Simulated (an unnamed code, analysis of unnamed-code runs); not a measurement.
# O adatom (hollow) on monolayer Bi, part 2 of 3

Question: how strongly does the O adatom (hollow) bind to monolayer Bi, in which spin state, and does it put states into the gap? Model: a cell of 18 host atoms with 1 O put in, with vacuum above and below.

unnamed code; plane-wave PAW DFT, PBE; supercells relaxed in a periodic cell with vacuum, the primitive cell and the final single points with the Coulomb interaction cut along the normal.

So far, gap on the k-mesh (eV): step 4 (band edges against the vacuum level) 0.574.

### 5. Relaxing the neutral defect

Level of this step: plane-wave PAW DFT, PBE, fully periodic cell with vacuum; relaxation of a defect in a monolayer at fixed charge, a uniform background where charged (unnamed code).

Atoms start from random displacements, so no symmetry is imposed. The relaxation runs in a plain periodic cell, 21 Å high against 35 Å with the cut-off, with 19 Å between the perfect sheet and its image; that is cheaper, but a defect with a dipole feels the field of its images there.

File q0.relax_smeared/input.yaml:

```yaml
crystal:
  lattice:
    - [13.02823987, 0.0, 0.0]
    - [-6.51411993, 11.28278669, 0.0]
    - [0.0, 0.0, 21.0]
  atoms:
    - { symbol: Bi, position: [0.0, 0.33333333, 0.54105403] }
    - { symbol: Bi, position: [0.22222222, 0.11111111, 0.45894597] }
    - { symbol: Bi, position: [0.0, 0.66666667, 0.54105403] }
    - { symbol: Bi, position: [0.22222222, 0.44444444, 0.45894597] }
    - { symbol: Bi, position: [0.0, 1.0, 0.54105403] }
    - { symbol: Bi, position: [0.22222222, 0.77777778, 0.45894597] }
    - { symbol: Bi, position: [0.33333333, 0.33333333, 0.54105403] }
    - { symbol: Bi, position: [0.55555556, 0.11111111, 0.45894597] }
    - { symbol: Bi, position: [0.33333333, 0.66666667, 0.54105403] }
    - { symbol: Bi, position: [0.55555556, 0.44444444, 0.45894597] }
    - { symbol: Bi, position: [0.33333333, 1.0, 0.54105403] }
    - { symbol: Bi, position: [0.55555556, 0.77777778, 0.45894597] }
    - { symbol: Bi, position: [0.66666667, 0.33333333, 0.54105403] }
    - { symbol: Bi, position: [0.88888889, 0.11111111, 0.45894597] }
    - { symbol: Bi, position: [0.66666667, 0.66666667, 0.54105403] }
    - { symbol: Bi, position: [0.88888889, 0.44444444, 0.45894597] }
    - { symbol: Bi, position: [0.66666667, 1.0, 0.54105403] }
    - { symbol: Bi, position: [0.88888889, 0.77777778, 0.45894597] }
    - { symbol: O, position: [0.777778, 0.555556, 0.58740333] }
basis:
  ecutwfc: 420
  xc_grid: 2
hamiltonian:
  xc: pbe
kpoints:
  mp_grid: { grid: [2, 2, 1] }
scf:
  occupations: { method: fermi_dirac, width: 0.01 }
  max_iter: 60
output:
  forces: true
relax:
  f_tol: 0.03
  max_steps: 80
  random_displacement: { amplitude: 0.05, seed: 450 }
```

Started as:

```console
$ dft run input.yaml --threads 4 --pin off --max-ram 15073MiB --backend cpu --events-out ev --progress --plain --runs-dir out
```

Numbers of over 12 decimals in the logs are rounded to 6 here.

The program printed:

```text
[...]
Crystal: 19 atoms, lattice volume = 3086.892 Å³
Basis set: ecut = 420 eV, 60323 PW (Γ), exchange–correlation on 180×180×288 points (8 copies of the dense FFT grid, shifted against one another)
Bands: 166, of which v1, the nominal top of the filled ones, is band 138 counted from 1 (137 counted from 0)
Symmetry: 1 space group operations
k-points: 4
[...]
SCF iter   1: F=—  HF=-223699.666746 eV  |F-HF|=—  |Δ(HF+E_count)|=         —  Δρ=2.75e-3  dr2=4.73e-1  ethr=1.77e-3  ⟨swp⟩=7.0  Hψ=2648  notcnv=0
[...]
SCF iter  10: F=-223699.616104 eV  HF=-223699.616103 eV  |F-HF|=1.04e-6  |Δ(HF+E_count)|=   1.71e-5  Δρ=7.03e-6  dr2=2.77e-6  ethr=8.15e-9  ⟨swp⟩=4.0  Hψ=1963  notcnv=0
SCF 1 converged in 10 iterations: F = -223699.616104 eV  dr2 = 2.77e-6
[...]
relax step   1: F+E_penalty+E_count = -223699.61610430 eV  Δ(F+E_penalty+E_count) = +0.000e0 eV  max|allowed force component| = 1.475e0 eV/Å  Δτ_max = 0.0000 Å  (10 SCF iters, dr2 threshold 2.25e-5 eV, accepted)
[...]
relax step   2: F+E_penalty+E_count = -223700.72438395 eV  Δ(F+E_penalty+E_count) = -1.108e0 eV  max|allowed force component| = 1.079e0 eV/Å  Δτ_max = 0.1938 Å  (7 SCF iters, dr2 threshold 1.00e-4 eV, accepted)
relax step   3: F+E_penalty+E_count = -223701.03709076 eV  Δ(F+E_penalty+E_count) = -3.127e-1 eV  max|allowed force component| = 4.249e-1 eV/Å  Δτ_max = 0.1949 Å  (8 SCF iters, dr2 threshold 7.28e-5 eV, accepted)
relax step   4: F+E_penalty+E_count = -223701.12324616 eV  Δ(F+E_penalty+E_count) = -8.616e-2 eV  max|allowed force component| = 1.802e-1 eV/Å  Δτ_max = 0.1460 Å  (7 SCF iters, dr2 threshold 2.80e-5 eV, accepted)
relax step   5: F+E_penalty+E_count = -223701.17801820 eV  Δ(F+E_penalty+E_count) = -5.477e-2 eV  max|allowed force component| = 1.719e-1 eV/Å  Δτ_max = 0.1935 Å  (7 SCF iters, dr2 threshold 5.03e-6 eV, accepted)
relax step   6: F+E_penalty+E_count = -223701.20336734 eV  Δ(F+E_penalty+E_count) = -2.535e-2 eV  max|allowed force component| = 1.134e-1 eV/Å  Δτ_max = 0.1914 Å  (9 SCF iters, dr2 threshold 5.32e-6 eV, accepted)
relax step   7: F+E_penalty+E_count = -223701.20756461 eV  Δ(F+E_penalty+E_count) = -4.197e-3 eV  max|allowed force component| = 1.023e-1 eV/Å  Δτ_max = 0.0509 Å  (9 SCF iters, dr2 threshold 5.60e-6 eV, accepted)
relax step   8: F+E_penalty+E_count = -223701.31864189 eV  Δ(F+E_penalty+E_count) = -1.111e-1 eV  max|allowed force component| = 4.429e-1 eV/Å  Δτ_max = 0.2000 Å  (8 SCF iters, dr2 threshold 4.55e-6 eV, accepted)
relax step   9: F+E_penalty+E_count = -223701.39554979 eV  Δ(F+E_penalty+E_count) = -7.691e-2 eV  max|allowed force component| = 5.211e-1 eV/Å  Δτ_max = 0.1853 Å  (6 SCF iters, dr2 threshold 1.00e-4 eV, accepted)
relax step  10: F+E_penalty+E_count = -223701.46031841 eV  Δ(F+E_penalty+E_count) = -6.477e-2 eV  max|allowed force component| = 2.654e-1 eV/Å  Δτ_max = 0.1288 Å  (6 SCF iters, dr2 threshold 1.00e-4 eV, accepted)
relax step  11: F+E_penalty+E_count = -223701.49831383 eV  Δ(F+E_penalty+E_count) = -3.800e-2 eV  max|allowed force component| = 1.981e-1 eV/Å  Δτ_max = 0.1805 Å  (7 SCF iters, dr2 threshold 1.83e-5 eV, accepted)
relax step  12: F+E_penalty+E_count = -223701.52796652 eV  Δ(F+E_penalty+E_count) = -2.965e-2 eV  max|allowed force component| = 1.084e-1 eV/Å  Δτ_max = 0.1315 Å  (7 SCF iters, dr2 threshold 1.02e-5 eV, accepted)
relax step  13: F+E_penalty+E_count = -223701.53343290 eV  Δ(F+E_penalty+E_count) = -5.466e-3 eV  max|allowed force component| = 4.656e-2 eV/Å  Δτ_max = 0.0870 Å  (7 SCF iters, dr2 threshold 3.52e-6 eV, accepted)
relax step  14: F+E_penalty+E_count = -223701.53586887 eV  Δ(F+E_penalty+E_count) = -2.436e-3 eV  max|allowed force component| = 3.286e-2 eV/Å  Δτ_max = 0.0379 Å  (9 SCF iters, accepted)
[...]
relax step  15: F+E_penalty+E_count = -223701.53702829 eV  Δ(F+E_penalty+E_count) = -1.159e-3 eV  max|allowed force component| = 1.698e-2 eV/Å  Δτ_max = 0.0190 Å  (8 SCF iters, accepted)
SCF converged after 8 iterations
Free energy (F): -223701.537028 eV
[...]
Internal energy: -223701.537028 eV  (E = F + TS)
E sigma→0 (E₀):  -223701.537028 eV
Fermi energy:    -1.058127 eV
[...]
--- Forces (eV/Å), atoms counted from 1 ---
  atom   1  Bi     0.00444573    -0.00321494    -0.00011435
  atom   2  Bi    -0.00132422     0.00074974    -0.00069974
  atom   3  Bi    -0.01697596    -0.01415095     0.00656130
  atom   4  Bi     0.00002242    -0.00012012     0.00104642
  atom   5  Bi     0.00009870    -0.00203597    -0.00249076
  atom   6  Bi     0.00323160     0.00006573     0.00004994
  atom   7  Bi    -0.00077995    -0.00102759    -0.00443217
  atom   8  Bi    -0.00019438     0.00292519    -0.00227844
  atom   9  Bi     0.00093397    -0.00496974     0.00095893
  atom  10  Bi    -0.00278873    -0.00102961    -0.00083915
  atom  11  Bi     0.00136082     0.00139874     0.00368641
  atom  12  Bi     0.00147908    -0.00271282    -0.00357362
  atom  13  Bi     0.00292051     0.01510781     0.00556177
  atom  14  Bi    -0.00053075    -0.00056858    -0.00193428
  atom  15  Bi     0.00152655    -0.00213216     0.00235966
  atom  16  Bi    -0.00418104     0.00369404     0.00446957
  atom  17  Bi     0.00167596     0.00171396     0.00060716
  atom  18  Bi     0.00126735     0.00781696    -0.00262080
  atom  19  O      0.00781064    -0.00149568    -0.00629817
  max |Σ_I F_I| component: 1.97e-5 eV/Å
--- Relaxed structure (15 steps of the walk, 15 accepted, 0 SCFs on fresh bases) ---
  F+E_penalty+E_count = -223701.53702829 eV   max|allowed force component| = 1.698e-2 eV/Å
  atoms:
    - { symbol: Bi, position: [-0.002463, 0.331633, 0.535257] }
    - { symbol: Bi, position: [0.218309, 0.119584, 0.466097] }
    - { symbol: Bi, position: [-0.038267, 0.632808, 0.549805] }
    - { symbol: Bi, position: [0.221330, 0.451918, 0.454142] }
    - { symbol: Bi, position: [-0.008846, 0.996075, 0.544085] }
    - { symbol: Bi, position: [0.276586, 0.829977, 0.451285] }
    - { symbol: Bi, position: [0.331287, 0.348461, 0.542847] }
    - { symbol: Bi, position: [0.516876, 0.064848, 0.449262] }
    - { symbol: Bi, position: [0.343737, 0.679270, 0.533712] }
    - { symbol: Bi, position: [0.553275, 0.440498, 0.461103] }
    - { symbol: Bi, position: [0.333628, 1.018049, 0.551439] }
    - { symbol: Bi, position: [0.565441, 0.768158, 0.453326] }
    - { symbol: Bi, position: [0.683788, 0.362097, 0.552755] }
    - { symbol: Bi, position: [0.887707, 0.106282, 0.455547] }
    - { symbol: Bi, position: [0.672684, 0.661121, 0.543678] }
    - { symbol: Bi, position: [0.878139, 0.431185, 0.451768] }
    - { symbol: Bi, position: [0.658918, 0.989927, 0.533639] }
    - { symbol: Bi, position: [0.893307, 0.775205, 0.460660] }
    - { symbol: O, position: [0.789076, 0.537510, 0.593173] }
```

Run time: 7.7 min. Hardware: 4 threads of Arm Neoverse V1, shared host; peak memory 8.5 GiB; 30 min of CPU time.

In the next tables energies count from the displaced start, and moves from the positions in the input.

Relaxation path:

```csv
step,energy less that of the first step (eV),largest force component (eV/Å)
1,0.0000,1.4751
2,-1.1083,1.0793
3,-1.4210,0.4249
4,-1.5071,0.1802
5,-1.5619,0.1719
6,-1.5873,0.1134
7,-1.5915,0.1023
8,-1.7025,0.4429
9,-1.7794,0.5211
10,-1.8442,0.2654
11,-1.8822,0.1981
12,-1.9119,0.1084
13,-1.9173,0.0466
14,-1.9198,0.0329
15,-1.9209,0.0170
```

The atoms that moved most (Å, from the sites as typed, ahead of the random displacement, the mean shift of all atoms taken out):

```csv
atom,dx,dy,dz,length
Bi6,0.367,0.595,-0.157,0.717
Bi8,-0.204,-0.515,-0.199,0.589
Bi3,-0.280,-0.376,0.188,0.504
Bi13,0.034,0.331,0.250,0.416
O19,0.263,-0.197,0.125,0.352
Bi11,-0.115,0.210,0.222,0.327
Bi12,0.190,-0.102,-0.114,0.244
Bi7,-0.127,0.177,0.042,0.222
```

Final coordinates:

```xyz
19
Lattice="13.0282 0.0000 0.0000 -6.5141 11.2828 0.0000 0.0000 0.0000 21.0000" Properties=species:S:1:pos:R:3
Bi   -2.1924    3.7417   11.2404
Bi    2.0652    1.3492    9.7880
Bi   -4.6207    7.1398   11.5459
Bi   -0.0603    5.0989    9.5370
Bi   -6.6038   11.2385   11.4258
Bi   -1.8031    9.3645    9.4770
Bi    2.0462    3.9316   11.3998
Bi    6.3116    0.7317    9.4345
Bi    0.0534    7.6641   11.2080
Bi    4.3387    4.9700    9.6832
Bi   -2.2851   11.4864   11.5802
Bi    2.3628    8.6670    9.5198
Bi    6.5498    4.0855   11.6078
Bi   10.8729    1.1992    9.5665
Bi    4.4573    7.4593   11.4172
Bi    8.6318    4.8650    9.4871
Bi    2.1360   11.1691   11.2064
Bi    6.5884    8.7465    9.6739
O     6.7789    6.0646   12.4566
```

With the common shift of the atoms taken out, the largest displacement is 0.72 Å, and the sheet with its defect is 1.30 Å thicker than the perfect one.

The adatom ends 0.85 Å above the sheet's highest atom, with Bi3 at 2.15 Å, Bi13 at 2.17 Å, Bi15 at 2.90 Å and Bi16 at 3.70 Å nearest.

### 6. Energies and states on the vacuum scale

Single points with the cut-off give energies without the images along the normal, and levels against the vacuum; the images in the plane remain.

The cell differs from the one that the last finished run ended in (c 21.000 → 35.000 Å).

File q0.point.pbe/input.yaml:

```yaml
crystal:
  lattice:
    - [13.02823987, 0.0, 0.0]
    - [-6.51411993, 11.28278669, 0.0]
    - [0.0, 0.0, 35.0]
  atoms:
    - { symbol: Bi, position: [-0.00246278, 0.33163251, 0.52115432] }
    - { symbol: Bi, position: [0.21830854, 0.1195841, 0.47965843] }
    - { symbol: Bi, position: [-0.0382675, 0.63280823, 0.52988282] }
[... 6 atom lines left out ...]
    - { symbol: Bi, position: [0.55327486, 0.44049806, 0.47666156] }
[... 2 atom lines left out ...]
    - { symbol: Bi, position: [0.68378826, 0.36209746, 0.53165285] }
[... 1 atom line left out ...]
    - { symbol: Bi, position: [0.67268401, 0.66112114, 0.526207] }
[... 2 atom lines left out ...]
    - { symbol: Bi, position: [0.89330666, 0.7752051, 0.47639607] }
    - { symbol: O, position: [0.78907633, 0.53751043, 0.55590369] }
  periodic: [true, true, false]
basis:
  ecutwfc: 420
  xc_grid: 2
hamiltonian:
  xc: pbe
kpoints:
  mp_grid: { grid: [2, 2, 1] }
scf:
  occupations: { method: fermi_dirac, width: 0.01 }
  max_iter: 60
output:
  forces: true
  eigenvalues: true
  eigenstates: { localisation: true }
  populations: true
  band_densities: [{ bands: [v1, v1] }, { bands: [c1, c1] }]
  write_density: true
  write_potential: true
  volumetric_format: npy
checkpoint:
  write: "../q0.point.pbe.run"
  compress: false
  write_wavefunctions: false
  write_every: 100000
```

The program printed:

```text
[...]
Crystal: 19 atoms, lattice volume = 5144.820 Å³
Basis set: ecut = 420 eV, 100629 PW (Γ), exchange–correlation on 180×180×480 points (8 copies of the dense FFT grid, shifted against one another)
Bands: 166, of which v1, the nominal top of the filled ones, is band 138 counted from 1 (137 counted from 0)
Symmetry: 1 space group operations
[...]
k-points: 4
[...]
SCF iter   1: F=—  HF=-223701.527659 eV  |F-HF|=—  |Δ(HF+E_count)|=         —  Δρ=8.38e-4  dr2=1.03e-1  ethr=1.77e-3  ⟨swp⟩=10.8  Hψ=3190  notcnv=0  defer=59
[...]
SCF iter  11: F=-223701.536956 eV  HF=-223701.536956 eV  |F-HF|=2.29e-7  |Δ(HF+E_count)|=   7.23e-7  Δρ=7.55e-7  dr2=4.45e-8  ethr=3.62e-11  ⟨swp⟩=32.8  Hψ=7886  notcnv=0
SCF 1 converged in 11 iterations: F = -223701.536956 eV  dr2 = 4.45e-8
[...]
WARN: The output density's exchange-correlation potential varies sharply where the density is thin. Do not read a vacuum level from v_tot or v_xc, or from such a field of the output density. [...]
SCF converged after 11 iterations
Free energy (F): -223701.536956 eV
[...]
Internal energy: -223701.536956 eV  (E = F + TS)
E sigma→0 (E₀):  -223701.536956 eV
Fermi energy:    -3.917999 eV
[...]
--- Forces (eV/Å), atoms counted from 1 ---
  atom   1  Bi     0.00443098    -0.00320401    -0.00018909
  atom   2  Bi    -0.00134371     0.00077585    -0.00073354
  atom   3  Bi    -0.01741772    -0.01449972     0.00727537
  atom   4  Bi     0.00000841    -0.00011442     0.00107180
  atom   5  Bi     0.00007875    -0.00205651    -0.00250836
  atom   6  Bi     0.00311288     0.00000347     0.00013283
  atom   7  Bi    -0.00076598    -0.00100659    -0.00445450
  atom   8  Bi    -0.00017280     0.00306412    -0.00220499
  atom   9  Bi     0.00091821    -0.00494996     0.00089547
  atom  10  Bi    -0.00278966    -0.00100689    -0.00083409
  atom  11  Bi     0.00142084     0.00134809     0.00363983
  atom  12  Bi     0.00152243    -0.00273546    -0.00347677
  atom  13  Bi     0.00304553     0.01570869     0.00623258
  atom  14  Bi    -0.00052133    -0.00055375    -0.00190302
  atom  15  Bi     0.00173666    -0.00226555     0.00257674
  atom  16  Bi    -0.00415740     0.00364303     0.00445542
  atom  17  Bi     0.00166132     0.00172992     0.00052368
  atom  18  Bi     0.00124438     0.00779749    -0.00260628
  atom  19  O      0.00797018    -0.00167034    -0.00787484
  max |Σ_I F_I| component: 1.82e-5 eV/Å
--- Band table (eV) ---
[...]
[... further k-points left out ...]
  ° read free of the cell's end (the report's vacuum.weakly_bound_levels)
--- Löwdin populations: 19 sites ---
  site symbol       q [e]
     0     Bi     14.9689
     1     Bi     14.9554
     2     Bi     14.5041
     3     Bi     14.9646
     4     Bi     14.9718
     5     Bi     14.9801
     6     Bi     14.9697
     7     Bi     14.9782
     8     Bi     14.9814
     9     Bi     15.0090
    10     Bi     14.9555
    11     Bi     14.9756
    12     Bi     14.5149
    13     Bi     14.9606
    14     Bi     14.8242
    15     Bi     15.0465
    16     Bi     14.9767
    17     Bi     15.0153
    18      O      6.7811
  spilling = 0.002415 (of n_electrons = 276.000000)
--- Band densities, each state counted as filled ---
  window                                       electrons  max residual (eV)  cut levels
  bands: [v1, v1]                               2.000000             2.7e-9           0
  bands: [c1, c1]                               2.000000             4.1e-4           0
```

Elapsed: 2.2 min, on 4 threads; peak memory 12 GiB.

With the cut-off the largest force on the relaxed structure is 0.024 eV/Å, so the structure stays at rest.

[end of part 2 of 3]

[Logs are printed without paths, hosts, clocks, repeated set-up lines and the standing remarks that a program may print on its own settings, such as how far it seeks lower states.]

[Hosts, paths, dates, database ids (printed as entryN), source tags and the programs' standing remarks are cut or masked in the printed files.]

[Maps of the electrostatic potential energy from the unnamed code leave out the sawtooth potential of an applied field or a dipole correction, so their vacuum need not be flat.]
